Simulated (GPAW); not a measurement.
# WI2O2: plasmons and their dispersion

Wanted: the plasmon energy of WI2O2 and how it moves with q. The cell given below was relaxed beforehand with the unnamed code.

Program: GPAW 26.7.0. Level of theory: DFT, PBE, plane-wave PAW (GPAW data sets), scalar-relativistic, RPA, finite momentum transfer. Results are calculated unless marked as measured.

Most raw output is cut from this account.

## (1) Starting point

The cell holds 5 atoms: 1 W, 2 I and 2 O. Cell: a = 3.820 Å, b = 3.821 Å, c = 21.345 Å, α = 90.0°, β = 90.0°, γ = 90.0°. It derives from WI2O2. One layer cut from layered WI2O2. Vacuum lies along c.

As a file:

```cif
data_structure
_symmetry_space_group_name_H-M 'P 1'
_symmetry_Int_Tables_number 1
_cell_length_a 3.8205
_cell_length_b 3.8205
_cell_length_c 21.3450
_cell_angle_alpha 90.000
_cell_angle_beta 90.000
_cell_angle_gamma 90.000
_cell_volume 311.56
loop_
_atom_site_label
_atom_site_type_symbol
_atom_site_fract_x
_atom_site_fract_y
_atom_site_fract_z
_atom_site_occupancy
W1 W 0.00000 0.00000 0.50000 1
I2 I 0.00000 0.00000 0.62755 1
I3 I 0.00000 0.00000 0.37245 1
O4 O 0.50000 0.00000 0.50000 1
O5 O 0.00000 0.50000 0.50000 1
```

## (2) Ground state

The self-consistent density comes first; it also tells whether there is a gap, which decides the occupations and the need for a Drude term.

This step: DFT, PBE, plane-wave PAW (GPAW data sets), scalar-relativistic, ground state (GPAW 26.7.0).

Contents of gs.py:

```python
from ase import Atoms
from ase.dft.bandgap import bandgap
from gpaw import GPAW, PW, FermiDirac

atoms = Atoms(['W', 'I', 'I', 'O', 'O'],
              cell=[[3.82047458, 0.00000000, 0.00000000],
                    [0.00000000, 3.82053830, 0.00000000],
                    [0.00000000, 0.00000000, 21.34500075]],
              scaled_positions=[[1.00000000, 0.00000000, 0.50000000],
                                [0.00000000, 0.00000000, 0.62754709],
                                [0.00000000, 1.00000000, 0.37245291],
                                [0.50000000, 0.00000000, 0.50000000],
                                [1.00000000, 0.50000000, 0.50000000]],
              pbc=[True, True, False])
atoms.calc = GPAW(mode=PW(500), xc='PBE', kpts={'size': (6, 6, 1), 'gamma': True},
                  occupations=FermiDirac(0.05), maxiter=150, txt='gs.txt')
print('energy (eV)', atoms.get_potential_energy())
print('Fermi level (eV)', atoms.calc.get_fermi_level())
print('valence electrons', atoms.calc.get_number_of_electrons())
print('gap (eV)', bandgap(atoms.calc, output=None)[0])
print('direct gap (eV)', bandgap(atoms.calc, direct=True, output=None)[0])
atoms.calc.write('gs.gpw')
```

On the command line:

```console
$ OMP_NUM_THREADS=1 python gs.py
```

The job ended after 63 s (1 thread of Arm Neoverse V2, shared host; peak memory 0.3 GiB).

This step gave:

- energy: -30.39 eV
- Fermi energy: -1.545 eV
- electrons: 40

There are states at the Fermi level within the smearing, so the occupations stay smeared.

## (3) Bands for the response

The response needs many more empty bands than the density does.

This step: DFT, PBE, plane-wave PAW (GPAW data sets), scalar-relativistic, bands at fixed density (GPAW 26.7.0).

Contents of nscf.py:

```python
from ase.dft.bandgap import bandgap
from gpaw import GPAW, FermiDirac

calc = GPAW('gs.gpw').fixed_density(kpts={'size': (14, 14, 1), 'gamma': True}, nbands=50, convergence={'bands': 44},
                                    occupations=FermiDirac(0.05), txt='nscf.txt')
print('gap (eV)', bandgap(calc, output=None)[0])
print('direct gap (eV)', bandgap(calc, direct=True, output=None)[0])
calc.write('full.gpw', mode='all')
```

On the command line:

```console
$ OMP_NUM_THREADS=1 python nscf.py
```

The job ended after 6.2 min (1 thread; peak memory 0.78 GiB).

## (4) Loss at finite momentum

The inverse dielectric function at finite momentum is what electrons and inelastic X-rays measure.

This step: DFT, PBE, plane-wave PAW (GPAW data sets), scalar-relativistic, RPA, finite momentum transfer (GPAW 26.7.0).

Contents of eels.py:

```python
import numpy as np
from gpaw.response.df import DielectricFunction

df = DielectricFunction('full.gpw', frequencies={'type': 'nonlinear', 'domega0': 0.03, 'omega2': 8},
                        ecut=30,
                        eta=0.05,
                        nbands=44,
                        truncation='2D',
                        txt='df.txt')
for i, q_c in enumerate([[0.0714285714, 0.0000000000, 0.0000000000], [0.2857142857, 0.0000000000, 0.0000000000], [0.5000000000, 0.0000000000, 0.0000000000]]):
    df.get_eels_spectrum(xc='RPA', q_c=np.array(q_c), filename=f'eels_{i}.csv')
```

On the command line:

```console
$ OMP_NUM_THREADS=1 python eels.py
```

Run time: 1.8 min. Hardware: 1 thread; peak memory 0.66 GiB.

Numbers from this step:

| Item | Value |
| --- | --- |
| centre of weight of the strongest loss peak in the window | 2.974 eV |

The loss function −Im 1/ε(q,E) has structure finer than the step of the table below, so its rows give means over 0.25 eV, whole bins alone (the curve runs from 0 to 7.15 eV). Peaks (eV: height): q = 0.12 Å⁻¹ 0.748: 0.635, 2.898: 1.43, 3.261: 1.15, 5.565: 0.515; q = 0.47 Å⁻¹ 3.468: 0.313, 3.721: 0.323, 5.270: 0.163, 5.867: 0.201, 6.387: 0.197; q = 0.82 Å⁻¹ 3.468: 0.512, 4.840: 0.118, 6.930: 0.180.

The momentum lies along (1.00, 0.00, 0.00); shown as far as the bands summed reach, 7 eV; for a sheet the height is as the program scales it. The loss function −Im 1/ε(q,E) by energy loss; means over each step:

| energy loss (eV) | q = 0.12 Å⁻¹ | q = 0.47 Å⁻¹ | q = 0.82 Å⁻¹ |
| --- | --- | --- | --- |
| 0.25 | 0.0609 | 0.0137 | 0.0125 |
| 0.50 | 0.0688 | 0.00302 | 0.00424 |
| 0.75 | 0.325 | 0.00226 | 0.00109 |
| 1.00 | 0.0494 | 0.00462 | 0.00102 |
| 1.25 | 0.0210 | 0.00926 | 0.00127 |
| 1.50 | 0.0238 | 0.00765 | 0.00174 |
| 1.75 | 0.0790 | 0.0295 | 0.00318 |
| 2.00 | 0.125 | 0.0295 | 0.00465 |
| 2.25 | 0.393 | 0.0415 | 0.0108 |
| 2.50 | 0.567 | 0.0692 | 0.0273 |
| 2.75 | 0.997 | 0.0794 | 0.0313 |
| 3.00 | 1.06 | 0.0926 | 0.0351 |
| 3.25 | 0.909 | 0.201 | 0.0658 |
| 3.50 | 0.668 | 0.288 | 0.319 |
| 3.75 | 0.555 | 0.300 | 0.112 |
| 4.00 | 0.470 | 0.228 | 0.0572 |
| 4.25 | 0.346 | 0.141 | 0.0538 |
| 4.50 | 0.379 | 0.0986 | 0.0864 |
| 4.75 | 0.345 | 0.0929 | 0.0992 |
| 5.00 | 0.316 | 0.0939 | 0.0632 |
| 5.25 | 0.436 | 0.132 | 0.0661 |
| 5.50 | 0.477 | 0.118 | 0.0569 |
| 5.75 | 0.494 | 0.174 | 0.0526 |
| 6.00 | 0.403 | 0.157 | 0.0466 |
| 6.25 | 0.362 | 0.144 | 0.0645 |
| 6.50 | 0.288 | 0.171 | 0.0888 |
| 6.75 | 0.223 | 0.164 | 0.159 |
| 7.00 | 0.279 | 0.137 | 0.158 |

## (5) Outcome

| Quantity | Value |
| --- | --- |
| centre of weight of the strongest loss peak in the window (loss at finite momentum, q = 0.12 per Å) | 2.97 eV |

**Reading.** At q = 0.12 Å⁻¹ the loss function has distinct maxima near 0.8 eV, 2.4 eV, 2.9 eV and 3.2 eV. Loss at finite momentum: the centre of weight of the main loss peak, taken over the points above half height, moves from 3.0 eV at q = 0.12 Å⁻¹ to 3.5 eV at 0.82 Å⁻¹. Heights and fine structure depend on the k-mesh and the broadening typed. Spin-orbit coupling is left out although heavy atoms are present. The run has no spin polarisation; a magnetic or correlated state could open a gap and remove the low-energy features. The window ends at 7 eV, and stronger loss can lie above it. 

[Machine, clock and banner lines and Python warnings are left out of the logs.]

[Logs are printed without paths, hosts, clocks, repeated set-up lines and the standing remarks that a program may print on its own settings, such as how far it seeks lower states.]

[Hosts, paths, dates, database ids (printed as entryN), source tags and the programs' standing remarks are cut or masked in the printed files.]
